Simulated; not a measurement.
# Selenium (P3_121, 3 atoms a cell): G0W0 against the exchange fraction of its start

Aim: G0W0 for Selenium (P3_121, 3 atoms a cell) as the exact-exchange fraction of the start is raised.

Method: G0W0 on a series of starts, plane waves, PAW.

**Experimental background.**

- Gap 1.68 eV: quasiparticle gap from dI/dV; STS; 78 K; film (ultrathin trigonal Se film on Te film) (“Selenium / Tellurium Two-Dimensional Structures: from Isovalent Se Dopants in Te to Atomically Thin Se Films”, 2023, arxiv:2307.02723).

- Gap 1.95 ± 0.04 eV: optical gap from Tauc plot, consistent with EQE derivative; UV-vis absorption; film (evaporated film annealed at 200 C for 2 min) (“Ultrathin high band gap solar cells with improved efficiencies from the world’s oldest photovoltaic material”, 2017, pmc:5613033).

## (1) The starting structure

It takes space group P3_121 (No. 152, trigonal). Conventional cell: a = 4.366 Å, b = 4.366 Å, c = 4.954 Å, α = 90.00°, β = 90.00°, γ = 120.00°. Nearest to Se lie 2 Se at 2.37 Å.

As a file:

```cif
data_structure
_symmetry_space_group_name_H-M 'P3_121'
_symmetry_Int_Tables_number 152
_cell_length_a 4.3662
_cell_length_b 4.3662
_cell_length_c 4.9536
_cell_angle_alpha 90.000
_cell_angle_beta 90.000
_cell_angle_gamma 120.000
_cell_volume 81.78
loop_
_atom_site_label
_atom_site_type_symbol
_atom_site_symmetry_multiplicity
_atom_site_Wyckoff_symbol
_atom_site_fract_x
_atom_site_fract_y
_atom_site_fract_z
_atom_site_occupancy
Se1 Se 3 a 0.22540 0.00000 0.33333 1
```

The cell and positions come from the Crystallography Open Database and are kept as given unless a step says otherwise.

## (2) Start PBE

Now the one-shot GW correction: screening in the RPA, then the self-energy of the levels asked for. This step takes PAW set soft_1 files.

This step: G0W0 on PBE, plane waves, PAW; PAW set soft_1.

Input file input.yaml:

```yaml
crystal:
  lattice:
    - [4.3662, 0.0, 0.0]
    - [-2.1831, 3.781240118, 0.0]
    - [0.0, 0.0, 4.9536]
  atoms:
    - { symbol: Se, position: [0.2254, 0.0, 0.3333333333] }
    - { symbol: Se, position: [0.0, 0.2254, 0.6666666667] }
    - { symbol: Se, position: [0.7746, 0.7746, 0.0] }
kpoints:
  mp_grid: { grid: [6, 6, 4] }
hamiltonian:
  xc: pbe
  pseudopotentials: { kind: paw, paw: { folder: soft_1 } }
scf:
  occupations: { method: fixed }
gw:
  n_empty_bands: 341
  ecut_chi: 150.0
  qp_bands: [v2, c2]
  qp_kpoints: band_edges
  screening: { model: contour_deformation }
```

Started as:

```
> dft run input.yaml --threads 3 --pin off --max-ram 92160MiB --backend cuda --events-out ev --progress --plain --runs-dir out --devices 1 --max-vram 13GiB
```

Numbers of over 12 decimals in the logs are rounded to 6 here.

Log:

```text
GPUs: using 1 of 1 available (devices: 1).
Engine: dft, x86_64-unknown-linux-gnu
Pseudopotentials: kind: paw
Pseudopotential: Se, paw, valence charge 16, recommended cutoff 420 eV (normal), soft_1/Se.paw
Functional definition: PBE
  parameter kappa = 0.804
  parameter beta = 0.066725
  exchange = pbe_x(kappa = kappa, mu = beta*pi^2/3)
  correlation = pbe_c(beta = beta)
device memory: the entry about to start is reckoned to put 0.9 GiB on a device that reports 13.5 GiB free (of which the cap on the GPU budget leaves the run 13.0 GiB)
GPU FFT provider: cuFFT
GPU libraries: cuBLAS 13.8.2, cuFFT 12.4.0, cuSOLVER 12.3.4
Crystal: 3 atoms, lattice volume = 81.782 Å³
Basis set: ecut = 420 eV, 1583 PW (Γ)
Bands: 29, of which v1, the nominal top of the filled ones, is band 24 counted from 1 (23 counted from 0)
Symmetry: 6 space group operations
Space group: P3121 (ITA 152), of the structure as read, at distance tolerance 4.3e-5 Å
k-points: 24 of 144 (time reversal used)
Non-local potential: Se, projectors of the file, l = 0: 2, l = 1: 2, l = 2: 3, l = 3: 1
PAW form: soft (Blöchl's): semilocal exchange-correlation on the pseudo side does not see the compensation charge
PAW one-centre angular grid: Se, 590 points (default); XC on 64 Gauss nodes
Initial density: superposition of atomic densities (chi_scale 0.1, normalization cell)
Initial wavefunctions: pseudopotential atomic-orbital guess
GPU buffer pool allocated for 32400 grid points (all kernels)
GPU transforms: local potential and band sums: pruned to the plane-wave sphere, on 30×30×36
Functional: x = pbe(κ = 0.804, μ = 0.219515), c = pbe(β = 0.066725)
SCF iter   1: F=—  HF=-16407.299670 eV  |F-HF|=—  |Δ(HF+E_count)|=         —  Δρ=2.78e-2  dr2=3.89e-1  ethr=3.10e-3  ⟨swp⟩=4.7  Hψ=2552  notcnv=0  defer=56
preconditioner: auto → Resta (q_TF=auto, 2.496 Å⁻¹)  ε∞=3.8  [insulator: Δε(μ)=1.127 eV  Ē_g=10.457 eV  n_scr=20 (ndim 8)  ℏωp=17.4 eV  f_vac=0.063  ε∞_Penn≈3.8]
SCF iter   2: F=—  HF=-16407.242376 eV  |F-HF|=—  |Δ(HF+E_count)|=   5.73e-2  Δρ=1.54e-2  dr2=1.23e-1  ethr=8.11e-4  ⟨swp⟩=2.0  Hψ=939  notcnv=0  defer=67
SCF iter   3: F=—  HF=-16407.226581 eV  |F-HF|=—  |Δ(HF+E_count)|=   1.58e-2  Δρ=1.57e-3  dr2=1.72e-3  ethr=2.56e-4  ⟨swp⟩=2.4  Hψ=878  notcnv=0  defer=69
SCF iter   4: F=—  HF=-16407.227419 eV  |F-HF|=—  |Δ(HF+E_count)|=   8.38e-4  Δρ=6.17e-4  dr2=2.29e-4  ethr=3.58e-6  ⟨swp⟩=2.0  Hψ=1297  notcnv=0  defer=71
SCF iter   5: F=—  HF=-16407.227546 eV  |F-HF|=—  |Δ(HF+E_count)|=   1.27e-4  Δρ=2.01e-4  dr2=3.77e-5  ethr=4.77e-7  ⟨swp⟩=2.0  Hψ=1297  notcnv=0  defer=71
SCF iter   6: F=—  HF=-16407.227618 eV  |F-HF|=—  |Δ(HF+E_count)|=   7.28e-5  Δρ=5.28e-5  dr2=2.41e-6  ethr=7.86e-8  ⟨swp⟩=2.0  Hψ=888  notcnv=0  defer=46
SCF iter   7: F=-16407.227624 eV  HF=-16407.227624 eV  |F-HF|=1.06e-7  |Δ(HF+E_count)|=   5.52e-6  Δρ=1.06e-5  dr2=6.76e-8  ethr=2.08e-10  ⟨swp⟩=7.1  Hψ=3165  notcnv=0
SCF 1 converged in 7 iterations: F = -16407.227624 eV  dr2 = 6.76e-8
[...]
device memory: the entry about to start is reckoned to put 1.0 GiB (of the 1.1 GiB reckoned in all, the device holds 0.1 GiB already) on a device that reports 13.4 GiB free (of which the cap on the GPU budget leaves the run 12.9 GiB)
NSCF: frozen V_eff on 24 k-points, pencils in batches of 32, up to order 116
[...]
device memory: the entry about to start is reckoned to put 5.5 GiB on a device that reports 13.6 GiB free (of which the cap on the GPU budget leaves the run 13.0 GiB)
NSCF: frozen V_eff on 24 k-points
G₀W₀ screening: q 1/24
[... further progress lines ...]
SCF converged after 7 iterations
Free energy (F): -16407.227624 eV
Harris-Foulkes:  -16407.227624 eV  (|F-HF|=1.06e-7)
Internal energy: -16407.227624 eV  (E = F + TS)
E sigma→0 (E₀):  -16407.227624 eV
Fermi energy:    6.527454 eV
--- Per-component energies (eV) ---
  E_band       = -1244.097099
  E_kinetic    = 329.277930
  E_local      = -8421.310229  (includes V_loc(G=0)·N_el)
  E_nonlocal   = -1060.724501
  E_hartree    = 4372.041885
  E_xc         = -253.943232
  E_vxc        = -269.212467  (∫ρ·V_xc dr)
  E_paw        = -6390.993711  (= ΣΔE_a)
  E_vpaw       = -566.212201  (= ΣTr[D̂ρ^β])
  E_aug_tail   = -0.001113  (compensation charges beyond the density's cutoff)
  E_ewald      = -4981.574654
  E_smearing   = -0.000000  (= −TS)
  E_closure    = 0.000000  (closes the sum)
  Σ components = -16407.227624   (vs F -16407.227624, Δ=0.00e0)
--- Band table (eV; the first three rows and the last of 24) ---
  k-point 0: bands = [... 20 lower, 2.7575, 4.4707, 4.4707, 6.1043, 8.4024, 8.4024, 8.6787, 12.6864, ... 1 higher]
  k-point 1: bands = [... 20 lower, 3.0174, 4.5681, 4.9450, 5.6795, 7.9720, 8.0427, 8.2135, 13.2633, ... 1 higher]
  k-point 2: bands = [... 20 lower, 3.1291, 4.9683, 4.9683, 5.3905, 7.7285, 7.7285, 7.7960, 12.7991, ... 1 higher]
  k-point 23: bands = [... 20 lower, 1.5638, 5.5293, 6.2984, 6.2984, 7.5497, 9.2295, 9.2295, 13.1808, ... 1 higher]
--- G₀W₀: contour deformation, 7 samples at zero and on the imaginary axis and 1 off it, 144 q-points, 341 empty bands' worth ---
  eigenvalues of the whole cell's RPA ε∞ on this k-mesh (on a slab, of 1 + 4πα/V) = 9.1379, 9.1379, 13.7065; static W/v taken at q = 0 is 0.091473
  bands read: the sum over 365 bands ends inside a degenerate multiplet in 1 slot, whose members it reads at an even weight; the widest, k=21: bands 365 to 366 (counted from 1) at 1/2 each
  gw.qp_kpoints: band_edges: 12 of 24 stored k-points solved, in 1 pass; an edge of the gap read off the rows below is read off those points alone
    valence top: of the k-points left out ik 18 came nearest to being solved in a further pass, in band 24 (counted from 1, as in the quasiparticle table): it holds the edge there only if its correction is more favourable than any solved in that band by at least 0.519 eV; those differ by 0.089 eV
    conduction bottom: of the k-points left out ik 4 came nearest to being solved in a further pass, in band 25 (counted from 1, as in the quasiparticle table): it holds the edge there only if its correction is more favourable than any solved in that band by at least 0.453 eV; those differ by 0.117 eV
    ik  band        ε_KS         Σx   Σc(E_QP)       V_xc       Z   E_QP_lin       E_QP  E_QP is
     0    23      4.4707   -17.1437     2.6343   -13.9114  0.6811     3.8500     3.8727  root
     0    24      6.1043   -17.6169     1.9759   -15.0073  0.7214     5.4585     5.4706  root
     0    25      8.4024   -10.7755    -4.1076   -15.0568  0.7261     8.5770     8.5761  root
     0    26      8.4024   -10.7755    -4.1076   -15.0568  0.7261     8.5770     8.5761  root
     1    23      4.9450   -17.3243     2.4055   -14.2959  0.7006     4.3046     4.3221  root
     1    24      5.6795   -17.3244     2.0745   -14.6267  0.7145     5.0423     5.0563  root
     1    25      7.9720    -9.9361    -3.8221   -13.8659  0.7449     8.0799     8.0797  root
     1    26      8.0427   -10.6982    -3.8619   -14.6945  0.7316     8.1776     8.1771  root
     2    23      4.9683   -16.8296     2.3044   -13.9286  0.6957     4.3540     4.3718  root
     2    24      5.3905   -17.5456     2.2192   -14.6975  0.7118     4.7471     4.7615  root
     2    25      7.7285    -9.6169    -3.6725   -13.3561  0.7508     7.7953     7.7952  root
     2    26      7.7285    -9.6169    -3.6725   -13.3561  0.7508     7.7953     7.7952  root
     3    23      4.8564   -17.5028     2.1526   -14.7496  0.7046     4.2396     4.2558  root
     3    24      5.9037   -17.4471     1.9690   -14.8532  0.7189     5.2661     5.2788  root
[...]
19    26      9.1100   -10.7392    -4.1032   -14.9656  0.7161     9.2337     9.2331  root
    23    23      6.2984   -17.4559     1.3133   -15.5637  0.7328     5.7112     5.7196  root
    23    24      6.2984   -17.4559     1.3133   -15.5637  0.7328     5.7112     5.7196  root
    23    25      7.5497   -11.3279    -3.5924   -15.0623  0.7430     7.6921     7.6917  root
    23    26      9.2295   -10.7515    -4.2309   -15.1531  0.7112     9.4013     9.4001  root
```

The job ended after 72 s (1 × NVIDIA H100 80GB HBM3 (shared by 6 runs) with 3 threads of AMD EPYC 7R13 (Zen 3), shared host; peak memory 1.8 GiB; 2.2 min of CPU time).

The column dr2 measures how far the density is from self-consistency, as an energy; F and HF (Harris–Foulkes) agree once it is small.

This step gave:

* bands summed: 365
* RPA ε∞ on this mesh (eigenvalues): 9.138, 9.138, 13.71
* plane waves in the screening matrix: 351
* q-points in the mesh: 144
* G0W0 gap on the mesh: 1.715 eV
* k of the valence top: 0, -0.5, -0.5
* k of the conduction bottom: 0.3333, 0.3333, -0.5
* starting gap on the mesh: 1.022 eV
* Z at the valence top: 0.7379
* Z at the conduction bottom: 0.7430
* least direct G0W0 gap on the computed points: 1.972 eV

The gap on the mesh goes from 1.02 eV to 1.72 eV, a correction of +0.69 eV. Between the two edge states, bare exchange in place of the xc potential would open the gap by 5.37 eV, and correlation takes back 4.68 eV.

## (3) Start PBE with 35 % screened exact exchange

The share of exact exchange in the start is moved, to follow start and result together. These starts are built on PBE, whatever the semilocal base run was.

This step: G0W0 on PBE with a share 0.35 of screened exact exchange (omega 0.2078 1/A), plane waves, PAW; PAW set soft_1.

Edit input.yaml of step 2 so:

```diff
@@ -12,3 +12,6 @@
 hamiltonian:
-  xc: pbe
+  xc:
+    exchange: pbe
+    correlation: pbe
+    exx: { coeff: 0.35, omega: 0.2078 }
   pseudopotentials: { kind: paw, paw: { folder: soft_1 } }
```

Log:

```text
GPUs: using 1 of 1 available (devices: 1).
[...]
davidson cushion auto → on  (no smearing: the cushion is to keep the highest requested band from converging to the state above it; pin scf.eigensolver.cushion to override)
[...]
GPU FFT provider: cuFFT
GPU libraries: cuBLAS 13.8.2, cuFFT 12.4.0, cuSOLVER 12.3.4
Crystal: 3 atoms, lattice volume = 81.782 Å³
Basis set: ecut = 420 eV, 1583 PW (Γ)
Bands: 29, of which v1, the nominal top of the filled ones, is band 24 counted from 1 (23 counted from 0)
Symmetry: 6 space group operations
[...]
k-points: 24 of 144 (time reversal used)
[...]
GPU buffer pool allocated for 32400 grid points (all kernels)
[...]
iter 1 solved again at ethr=8.55e-4 eV; its pass at ethr=1.00e-1 eV (dr2=4.10e-1 eV) is discarded
[...]
0    23      3.3380   -17.2978     2.2363   -15.0282  0.7455     3.3047     3.3048  root
     0    24      5.1656   -17.7746     1.7699   -15.8833  0.7719     5.0440     5.0443  root
     0    25      8.9481   -10.3027    -3.9228   -14.2135  0.7779     8.9360     8.9360  root
     0    26      8.9481   -10.3027    -3.9228   -14.2135  0.7779     8.9360     8.9360  root
     1    23      3.8781   -17.4580     2.0636   -15.3279  0.7580     3.8116     3.8117  root
     1    24      4.7127   -17.5040     1.8447   -15.5545  0.7670     4.6077     4.6079  root
     1    25      8.4223    -9.3124    -3.6993   -12.9753  0.7928     8.3859     8.3859  root
     1    26      8.4910   -10.2007    -3.7099   -13.9132  0.7828     8.4937     8.4937  root
[...]
23    23      5.5575   -17.6548     1.2045   -16.2678  0.7823     5.3745     5.3749  root
    23    24      5.5575   -17.6548     1.2045   -16.2678  0.7823     5.3745     5.3749  root
    23    25      7.9889   -10.7751    -3.5982   -14.3901  0.7902     8.0057     8.0057  root
    23    26      9.8225   -10.2161    -3.9916   -14.1844  0.7701     9.7993     9.7993  root
[key lines of the parts left out:]
Free energy (F): -16413.194923 eV
Fermi energy:    5.866339 eV
```

The job ended after 76 s (1 × NVIDIA H100 80GB HBM3 (shared by 6 runs) with 3 threads; peak memory 2.1 GiB; 99 s of CPU time).

Numbers from this step:

- bands summed: 365
- RPA ε∞ on this mesh (eigenvalues): 5.452, 5.452, 8.200
- plane waves in the screening matrix: 351
- q-points in the mesh: 144
- G0W0 gap on the mesh: 2.337 eV
- k of the valence top: 0, -0.5, -0.5
- k of the conduction bottom: 0.3333, 0.3333, -0.5
- starting gap on the mesh: 2.123 eV
- Z at the valence top: 0.7863
- Z at the conduction bottom: 0.7902
- least direct G0W0 gap on the computed points: 2.631 eV

Against the run with 6×6×4 mesh, 341 empty bands, screening to 150 eV, PAW set soft_1 files on PBE, the gap moves by +0.62 eV, while the start moved by +1.10 eV.

## (4) Start PBE with 40 % screened exact exchange

This step: G0W0 on PBE with a share 0.4 of screened exact exchange (omega 0.2078 1/A), plane waves, PAW; PAW set soft_1.

Edit input.yaml of step 3 so:

```diff
@@ -15,3 +15,3 @@
     correlation: pbe
-    exx: { coeff: 0.35, omega: 0.2078 }
+    exx: { coeff: 0.4, omega: 0.2078 }
   pseudopotentials: { kind: paw, paw: { folder: soft_1 } }
```

Log:

```text
GPUs: using 1 of 1 available (devices: 1).
[...]
GPU FFT provider: cuFFT
GPU libraries: cuBLAS 13.8.2, cuFFT 12.4.0, cuSOLVER 12.3.4
Crystal: 3 atoms, lattice volume = 81.782 Å³
Basis set: ecut = 420 eV, 1583 PW (Γ)
Bands: 29, of which v1, the nominal top of the filled ones, is band 24 counted from 1 (23 counted from 0)
Symmetry: 6 space group operations
[...]
k-points: 24 of 144 (time reversal used)
[...]
1    25      8.4952    -9.2293    -3.6767   -12.8419  0.7987     8.4313     8.4312  root
     1    26      8.5630   -10.1344    -3.6834   -13.7949  0.7890     8.5401     8.5401  root
[...]
23    23      5.4427   -17.6777     1.1870   -16.3776  0.7883     5.3293     5.3295  root
    23    24      5.4427   -17.6777     1.1870   -16.3776  0.7883     5.3293     5.3295  root
    23    25      8.0645   -10.7051    -3.5887   -14.2822  0.7960     8.0529     8.0529  root
    23    26      9.9153   -10.1440    -3.9561   -14.0405  0.7771     9.8558     9.8557  root
[key lines of the parts left out:]
Free energy (F): -16414.086819 eV
Fermi energy:    5.762872 eV
```

The job ended after 90 s (1 × NVIDIA H100 80GB HBM3 (shared by 6 runs) with 3 threads; peak memory 2.1 GiB; 2.2 min of CPU time).

Numbers from this step:

* bands summed: 365
* RPA ε∞ on this mesh (eigenvalues): 5.170, 5.170, 7.737
* plane waves in the screening matrix: 351
* G0W0 gap on the mesh: 2.425 eV
* k of the valence top: 0, -0.5, -0.5
* k of the conduction bottom: 0.3333, 0.3333, -0.5
* starting gap on the mesh: 2.302 eV
* least direct G0W0 gap on the computed points: 2.723 eV

Against the run with 6×6×4 mesh, 341 empty bands, screening to 150 eV, PAW set soft_1 files on PBE with 35 % screened exact exchange, the gap moves by +0.09 eV, while the start moved by +0.18 eV.

## (5) Start PBE with 50 % screened exact exchange

This step: G0W0 on PBE with a share 0.5 of screened exact exchange (omega 0.2078 1/A), plane waves, PAW; PAW set soft_1.

Edit input.yaml of step 4 so:

```diff
@@ -15,3 +15,3 @@
     correlation: pbe
-    exx: { coeff: 0.4, omega: 0.2078 }
+    exx: { coeff: 0.5, omega: 0.2078 }
   pseudopotentials: { kind: paw, paw: { folder: soft_1 } }
```

Log:

```text
GPUs: using 1 of 1 available (devices: 1).
[...]
GPU FFT provider: cuFFT
GPU libraries: cuBLAS 13.8.2, cuFFT 12.4.0, cuSOLVER 12.3.4
Crystal: 3 atoms, lattice volume = 81.782 Å³
Basis set: ecut = 420 eV, 1583 PW (Γ)
Bands: 29, of which v1, the nominal top of the filled ones, is band 24 counted from 1 (23 counted from 0)
Symmetry: 6 space group operations
[...]
k-points: 24 of 144 (time reversal used)
[...]
1    25      8.6458    -9.0669    -3.6293   -12.5724  0.8096     8.5221     8.5219  root
     1    26      8.7112   -10.0052    -3.6288   -13.5551  0.8008     8.6325     8.6324  root
[...]
23    23      5.2074   -17.7196     1.1513   -16.6024  0.7996     5.2415     5.2415  root
    23    24      5.2074   -17.7196     1.1513   -16.6024  0.7996     5.2415     5.2415  root
    23    25      8.2230   -10.5708    -3.5645   -14.0598  0.8068     8.1475     8.1474  root
    23    26     10.1053   -10.0029    -3.8851   -13.7498  0.7901     9.9673     9.9670  root
[key lines of the parts left out:]
Free energy (F): -16415.898712 eV
Fermi energy:    5.550124 eV
```

Run time: 2 min. Hardware: 1 × NVIDIA H100 80GB HBM3 (shared by 6 runs) with 3 threads; peak memory 2.2 GiB.

Numbers from this step:

| Property | Result |
| --- | --- |
| bands summed | 365 |
| RPA ε∞ on this mesh (eigenvalues) | 4.696, 4.696, 6.950 |
| plane waves in the screening matrix | 351 |
| G0W0 gap on the mesh | 2.598 eV |
| k of the valence top | 0, -0.5, -0.5 |
| k of the conduction bottom | 0.3333, 0.3333, -0.5 |
| starting gap on the mesh | 2.673 eV |
| least direct G0W0 gap on the computed points | 2.906 eV |

Against the run with 6×6×4 mesh, 341 empty bands, screening to 150 eV, PAW set soft_1 files on PBE with 40 % screened exact exchange, the gap moves by +0.17 eV, while the start moved by +0.37 eV.

(Continued in part 2 of 2.)

[Paths, hosts, dates, memory and timing lines, banners, echoed tables and standing remarks are left out of the program output.]

[Logs are printed without paths, hosts, clocks, repeated set-up lines and the standing remarks that a program may print on its own settings, such as how far it seeks lower states.]

[Runs of the session that timed out or met a known fault of the program may be left out.]

[Cells called generated may have been cut or substituted from an entry of the Crystallography Open Database or the Materials Project.]

[Hosts, paths, dates, database ids (printed as entryN), source tags and the programs' standing remarks are cut or masked in the printed files.]
